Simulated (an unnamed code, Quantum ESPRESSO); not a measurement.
**CsI (Fm-3m): phonons by linear response**

Wanted: phonon bands, density of states and zone-centre response of CsI (Fm-3m).

Calculated with Quantum ESPRESSO 7.5; DFT LDA, scalar-relativistic, plane waves, PseudoDojo stringent norm-conserving pseudopotentials.

## Step 1: The structure

Symmetry: Fm-3m, No. 225, cubic system. The conventional cell has a = 7.810 Å, b = 7.810 Å, c = 7.810 Å, α = 90.00°, β = 90.00°, γ = 90.00°. Nearest to Cs lie 6 I at 3.91 Å. Nearest to I lie 6 Cs at 3.91 Å. Farther neighbours and most contacts between anions are not listed.

## Step 2: A probe with smearing

A cheap run with smearing and empty bands tells whether the crystal has a gap, which decides between fixed occupations and smearing later on.

The input, probe.in:

```
&control
   calculation = 'scf'
   prefix = 'x'
   outdir = './tmp'
   pseudo_dir = './pseudo'
   tprnfor = .true.
   tstress = .true.
   verbosity = 'high'
/
&system
   ibrav = 2
   celldm(1) = 14.75906811
   nat = 2
   ntyp = 2
   ecutwfc = 76.0
   occupations = 'smearing'
   smearing = 'gaussian'
   degauss = 0.01
/
&electrons
   conv_thr = 1.0d-07
   mixing_beta = 0.7
   electron_maxstep = 100
/
ATOMIC_SPECIES
 Cs    132.9055  Cs.upf
 I     126.9045  I.upf
ATOMIC_POSITIONS crystal
 Cs     0.000000000   0.000000000   0.000000000
 I      0.500000000   0.500000000   0.500000000
K_POINTS automatic
 4 4 4 0 0 0
```

The run is started by

```console
$ OMP_NUM_THREADS=1 mpirun -n 2 pw.x -nk 2 -in probe.in > probe.out
```

Output:

```text
[banners, grids, parts of the stress and lines that vanish by symmetry left out]
Program PWSCF v.7.5
     bravais-lattice index     =            2
     lattice parameter (alat)  =      14.7591  a.u.
[...]
kinetic-energy cutoff     =      76.0000  Ry
     charge density cutoff     =     304.0000  Ry
     scf convergence threshold =      1.0E-07
[...]
Exchange-correlation= SLA  PW   NOGX NOGC
                           (   1   4   0   0   0   0   0)
[...]
48 Sym. Ops., with inversion, found
[...]
(     0          1          0      )
                  (     0          0          1      )
[...]
(  0.0000000  1.0000000  0.0000000 )
                  (  0.0000000  0.0000000  1.0000000 )
[...]
(     1          0         -1      )
                  (     0          0         -1      )
[...]
(  0.0000000 -1.0000000  0.0000000 )
[...]
(     0          1         -1      )
                  (     0          1          0      )
[...]
( -1.0000000  0.0000000  0.0000000 )
                  (  0.0000000  1.0000000  0.0000000 )
[...]
number of k points=     8  Gaussian smearing, width (Ry)=  0.0100
[...]
End of self-consistent calculation
[...]
the Fermi energy is     3.6724 ev
!    total energy              =    -294.99948835 Ry
[...]
convergence has been achieved in   6 iterations
[...]
atom    1 type  1   force =    -0.00000000   -0.00000000   -0.00000000
     atom    2 type  2   force =     0.00000000    0.00000000    0.00000000
[...]
Total force =     0.000000     Total SCF correction =     0.000000
[...]
total   stress  (Ry/bohr**3)                   (kbar)     P=      -13.00
[...]
XML data file, charge density, pseudopotentials, collected wavefunctions

   JOB DONE.
```

Wall time 8.6 s (2 MPI ranks of Intel Xeon Platinum 8375C at 2.90GHz (Ice Lake), shared host).

Read from the output:

```yaml
volume_per_atom: 59.55 Å³
pressure: -1.3 GPa
gap_on_the_k_mesh: 3.538 eV
```

A gap of 3.5 eV opens on this mesh, so the crystal is taken as an insulator; the start stands at -1.3 GPa.

## Step 3: Relaxation

The relaxation runs at a cutoff a fifth above that of the response, since stress converges more slowly with the basis than frequencies do. Forces and stress are brought to rest with tight thresholds.

The input, relax.in:

```
&control
   calculation = 'vc-relax'
   prefix = 'x'
   outdir = './tmp'
   pseudo_dir = './pseudo'
   tprnfor = .true.
   tstress = .true.
   forc_conv_thr = 2.0d-05
   etot_conv_thr = 1.0d-07
   nstep = 40
/
&system
   ibrav = 2
   celldm(1) = 14.75906811
   nat = 2
   ntyp = 2
   ecutwfc = 91
   occupations = 'fixed'
   nbnd = 15
/
&electrons
   conv_thr = 1.0d-11
   mixing_beta = 0.7
   electron_maxstep = 100
/
&ions
/
&cell
   press_conv_thr = 0.2
/
ATOMIC_SPECIES
 Cs    132.9055  Cs.upf
 I     126.9045  I.upf
ATOMIC_POSITIONS crystal
 Cs     0.000000000   0.000000000   0.000000000
 I      0.500000000   0.500000000   0.500000000
K_POINTS automatic
 4 4 4 0 0 0
```

The run is started by

```console
$ OMP_NUM_THREADS=1 mpirun -n 2 pw.x -nk 2 -in relax.in > relax.out
```

Output:

```text
[banners, grids, parts of the stress and lines that vanish by symmetry left out]
[banner, memory and clock lines left out]
Program PWSCF v.7.5

[...]
kinetic-energy cutoff     =      91.0000  Ry
     charge density cutoff     =     364.0000  Ry
     scf convergence threshold =      1.0E-11
[...]
energy convergence thresh.=      1.0E-07
     force convergence thresh. =      2.0E-05
     press convergence thresh. =      2.0E-01
     Exchange-correlation= SLA  PW   NOGX NOGC
                           (   1   4   0   0   0   0   0)
[...]
48 Sym. Ops., with inversion, found
[...]
number of k points=     8
[...]
End of self-consistent calculation
[...]
highest occupied, lowest unoccupied level (ev):     1.6281    5.1663
!    total energy              =    -294.99960169 Ry
[...]
convergence has been achieved in   9 iterations
[...]
atom    1 type  1   force =     0.00000000    0.00000000   -0.00000000
     atom    2 type  2   force =    -0.00000000   -0.00000000    0.00000000
     Total force =     0.000000     Total SCF correction =     0.000000
[...]
total   stress  (Ry/bohr**3)                   (kbar)     P=      -12.91
[...]
number of bfgs steps    =   0
[...]
CELL_PARAMETERS (alat= 14.75906811)
[...]
ATOMIC_POSITIONS (crystal)
Cs              -0.0000000000       -0.0000000000        0.0000000000
I                0.5000000000        0.5000000000        0.5000000000
[...]
New effective cutoffs (rho, wfc):  365.52   91.38
[...]
End of self-consistent calculation
[...]
highest occupied, lowest unoccupied level (ev):     1.6741    5.2250
!    total energy              =    -295.00005794 Ry
[...]
convergence has been achieved in   5 iterations
[...]
atom    1 type  1   force =     0.00000000    0.00000000   -0.00000000
     atom    2 type  2   force =    -0.00000000   -0.00000000    0.00000000
     Total force =     0.000000     Total SCF correction =     0.000000
[...]
total   stress  (Ry/bohr**3)                   (kbar)     P=      -12.52
[...]
number of bfgs steps    =   1
[...]
WARNING: bfgs curvature condition failed, Theta= 0.828
[...]
CELL_PARAMETERS (alat= 14.75906811)
[...]
ATOMIC_POSITIONS (crystal)
Cs              -0.0000000000       -0.0000000000        0.0000000000
I                0.5000000000        0.5000000000        0.5000000000
[...]
New effective cutoffs (rho, wfc):  367.94   91.99
[...]
End of self-consistent calculation
[...]
highest occupied, lowest unoccupied level (ev):     1.7441    5.3143
!    total energy              =    -295.00071159 Ry
[...]
convergence has been achieved in   8 iterations
[...]
atom    1 type  1   force =    -0.00000000   -0.00000000    0.00000000
     atom    2 type  2   force =     0.00000000    0.00000000   -0.00000000
     Total force =     0.000000     Total SCF correction =     0.000000
[...]
total   stress  (Ry/bohr**3)                   (kbar)     P=      -11.90
[...]
number of bfgs steps    =   2
[...]
CELL_PARAMETERS (alat= 14.75906811)
[...]
ATOMIC_POSITIONS (crystal)
[...]
New effective cutoffs (rho, wfc):  371.62   92.91
[...]
End of self-consistent calculation
[...]
atom    1 type  1   force =    -0.00000000   -0.00000000    0.00000000
     atom    2 type  2   force =     0.00000000   -0.00000000    0.00000000
     Total force =     0.000000     Total SCF correction =     0.000000
[...]
total   stress  (Ry/bohr**3)                   (kbar)     P=       -9.16
[...]
number of bfgs steps    =   4
[...]
CELL_PARAMETERS (alat= 14.75906811)
[...]
ATOMIC_POSITIONS (crystal)
[...]
New effective cutoffs (rho, wfc):  385.93   96.48
[...]
highest occupied, lowest unoccupied level (ev):     2.2783    5.9954
!    total energy              =    -295.00413555 Ry
[...]
convergence has been achieved in   8 iterations
[...]
atom    1 type  1   force =    -0.00000000   -0.00000000    0.00000000
     atom    2 type  2   force =     0.00000000    0.00000000   -0.00000000
     Total force =     0.000000     Total SCF correction =     0.000000
[...]
total   stress  (Ry/bohr**3)                   (kbar)     P=       -6.06
[...]
number of bfgs steps    =   5
[...]
CELL_PARAMETERS (alat= 14.75906811)
[...]
ATOMIC_POSITIONS (crystal)
[...]
New effective cutoffs (rho, wfc):  399.52   99.88
[...]
highest occupied, lowest unoccupied level (ev):     2.6986    6.5310
!    total energy              =    -295.00494779 Ry
[...]
convergence has been achieved in  10 iterations
[...]
atom    1 type  1   force =     0.00000000    0.00000000    0.00000000
     atom    2 type  2   force =     0.00000000    0.00000000    0.00000000
     Total force =     0.000000     Total SCF correction =     0.000000
[...]
total   stress  (Ry/bohr**3)                   (kbar)     P=       -0.02
[...]
number of bfgs steps    =   6
[...]
CELL_PARAMETERS (alat= 14.75906811)
[...]
ATOMIC_POSITIONS (crystal)
[...]
New effective cutoffs (rho, wfc):  399.57   99.89
[...]
End of self-consistent calculation
[...]
highest occupied, lowest unoccupied level (ev):     2.7001    6.5329
!    total energy              =    -295.00494779 Ry
[...]
convergence has been achieved in   5 iterations
[...]
atom    1 type  1   force =     0.00000000    0.00000000   -0.00000000
     atom    2 type  2   force =    -0.00000000    0.00000000   -0.00000000
     Total force =     0.000000     Total SCF correction =     0.000000
[...]
total   stress  (Ry/bohr**3)                   (kbar)     P=        0.00
[...]
bfgs converged in   8 scf cycles and   7 bfgs steps
[...]
End of BFGS Geometry Optimization
     Final enthalpy           =    -295.0049477937 Ry
     File ./tmp/x.bfgs deleted, as requested
[...]
CELL_PARAMETERS (alat= 14.75906811)
[...]
ATOMIC_POSITIONS (crystal)
Cs               0.0000000000       -0.0000000000       -0.0000000000
I                0.5000000000        0.5000000000        0.5000000000
[...]
Final scf calculation at the relaxed structure.
[...]
kinetic-energy cutoff     =      91.0000  Ry
     charge density cutoff     =     364.0000  Ry
     scf convergence threshold =      1.0E-13
[...]
press convergence thresh. =      2.0E-01
     Exchange-correlation= SLA  PW   NOGX NOGC
                           (   1   4   0   0   0   0   0)
[...]
48 Sym. Ops., with inversion, found
[...]
number of k points=     8
[...]
c_bands:  1 eigenvalues not converged
[...]
End of self-consistent calculation
[...]
highest occupied, lowest unoccupied level (ev):     2.7001    6.5329
!    total energy              =    -295.00492568 Ry
[...]
convergence has been achieved in  11 iterations
[...]
atom    1 type  1   force =    -0.00000000   -0.00000000   -0.00000000
     atom    2 type  2   force =    -0.00000000   -0.00000000   -0.00000000
     Total force =     0.000000     Total SCF correction =     0.000000
[...]
total   stress  (Ry/bohr**3)                   (kbar)     P=        0.01
[...]
XML data file, charge density, pseudopotentials, collected wavefunctions
```

Run time: 90 s. Hardware: 2 MPI ranks.

The steps of the relaxation:

```tsv
step	energy less that of the first step (eV)	largest force (eV/Å)	pressure (GPa)	volume (Å³)
1	0.0000	0.0000	-1.29	119.10
2	-0.0062	0.0000	-1.25	118.32
3	-0.0151	0.0000	-1.19	117.15
4	-0.0275	0.0000	-1.09	115.42
5	-0.0436	0.0000	-0.92	112.85
6	-0.0617	0.0000	-0.61	109.06
7	-0.0727	0.0000	0.00	103.54
8	-0.0727	0.0000	0.00	103.53
9	-0.0724	0.0000	0.00	103.53
```

```tsv
conventional cell, symmetrised	before	after	change
a (Å)	7.810	7.454	-4.6 %
b (Å)	7.810	7.454	-4.6 %
c (Å)	7.810	7.454	-4.6 %
volume (Å³/atom)	59.55	51.76	-13.1 %
```

Final coordinates:

```
CELL_PARAMETERS angstrom
-3.72682 0.00000 3.72682
0.00000 3.72682 3.72682
-3.72682 3.72682 0.00000
ATOMIC_POSITIONS crystal
Cs 0.00000 0.00000 0.00000
I 0.50000 0.50000 0.50000
```

The last row of the table of steps is pw.x's closing run on a basis chosen anew for the final cell, so its energy can jump.

Numbers from this step:

```
volume per atom   : 51.76 Å³
pressure          : 0.001 GPa
gap on the k-mesh : 3.833 eV
```

The volume changes by -13.1 % from the cell with which this run began.

## Step 4: Self-consistent run for the response

Perturbation theory inherits every error of the wavefunctions, so the threshold is set near the limit of the arithmetic. With a gap, occupations are fixed, which also allows the response to an electric field.

The input, scf.in:

```
&control
   calculation = 'scf'
   prefix = 'x'
   outdir = './tmp'
   pseudo_dir = './pseudo'
   tprnfor = .true.
   tstress = .true.
/
&system
   ibrav = 2
   celldm(1) = 14.08535647
   nat = 2
   ntyp = 2
   ecutwfc = 76.0
   occupations = 'fixed'
   nbnd = 15
/
&electrons
   conv_thr = 1.0d-12
   mixing_beta = 0.7
   electron_maxstep = 100
/
ATOMIC_SPECIES
 Cs    132.9055  Cs.upf
 I     126.9045  I.upf
ATOMIC_POSITIONS crystal
 Cs     0.000000000   0.000000000   0.000000000
 I      0.500000000   0.500000000   0.500000000
K_POINTS automatic
 4 4 4 0 0 0
```

The run is started by

```console
$ OMP_NUM_THREADS=1 mpirun -n 2 pw.x -nk 2 -in scf.in > scf.out
```

Output:

```text
[banners, grids, parts of the stress and lines that vanish by symmetry left out]
[banner, memory and clock lines left out]
Program PWSCF v.7.5

[...]
kinetic-energy cutoff     =      76.0000  Ry
     charge density cutoff     =     304.0000  Ry
     scf convergence threshold =      1.0E-12
[...]
Exchange-correlation= SLA  PW   NOGX NOGC
                           (   1   4   0   0   0   0   0)
[...]
48 Sym. Ops., with inversion, found
[...]
number of k points=     8
[...]
End of self-consistent calculation
[...]
highest occupied, lowest unoccupied level (ev):     2.7003    6.5329
!    total energy              =    -295.00481040 Ry
[...]
convergence has been achieved in  11 iterations
[...]
atom    1 type  1   force =     0.00000000    0.00000000    0.00000000
     atom    2 type  2   force =    -0.00000000    0.00000000   -0.00000000
     Total force =     0.000000     Total SCF correction =     0.000000
[...]
total   stress  (Ry/bohr**3)                   (kbar)     P=       -0.02
[...]
XML data file, charge density, pseudopotentials, collected wavefunctions
```

Run time: 11 s. Hardware: 2 MPI ranks.

Read from the output:

- pressure: -0.002 GPa

The cell stands at -0.002 GPa, close enough for phonons.

[end of part 1 of 4]

[Host names and launcher messages were left out of these logs when they were recorded.]

[Logs are printed without paths, hosts, clocks, repeated set-up lines and the standing remarks that a program may print on its own settings, such as how far it seeks lower states.]

[Hosts, paths, dates, database ids (printed as entryN), source tags and the programs' standing remarks are cut or masked in the printed files.]
